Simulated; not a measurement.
Computed results, one entry a study.

K (Im-3m, 1 atom in the cell): the cell at rest. It takes space group Im-3m (No. 229, cubic). Conventional cell: a = 5.282 Å, b = 5.282 Å, c = 5.282 Å, α = 90.00°, β = 90.00°, γ = 90.00°. Nearest to K lie 8 K at 4.57 Å. The calculation used DFT PBE, scalar-relativistic, plane waves, PAW, with cutoff 420 eV, 12×12×12 k-mesh, Methfessel-Paxton occupations, smearing width 0.15 eV in one of its runs. The space group after relaxation (within 0.01 Å) is Im-3m, the lattice constant a is 5.282 Å and the lattice constant b is 5.282 Å. The lattice constant c is 5.282 Å. The volume per atom is 73.7 Å³. It took 3 runs, 4.2 s in all on 4 threads of Arm Neoverse V2, shared host (the runs of this entry). The forces vanish by symmetry and the pressure is 0.003 GPa, within the tolerances set. The cell now holds 73.68 Å³/atom. The relaxation keeps the symmetry of its start, so it says nothing on stability against lower symmetry. The database entry behind the starting cell lists a temperature near 5 K.

```
K
1.0
    -2.64093    2.64093    2.64093
     2.64093   -2.64093    2.64093
     2.64093    2.64093   -2.64093
K
1
Cartesian
  0.0000 0.0000 0.0000
```

[Logs are printed without paths, hosts, clocks, repeated set-up lines and the standing remarks that a program may print on its own settings, such as how far it seeks lower states.]

[Hosts, paths, dates, database ids (printed as entryN), source tags and the programs' standing remarks are cut or masked in the printed files.]
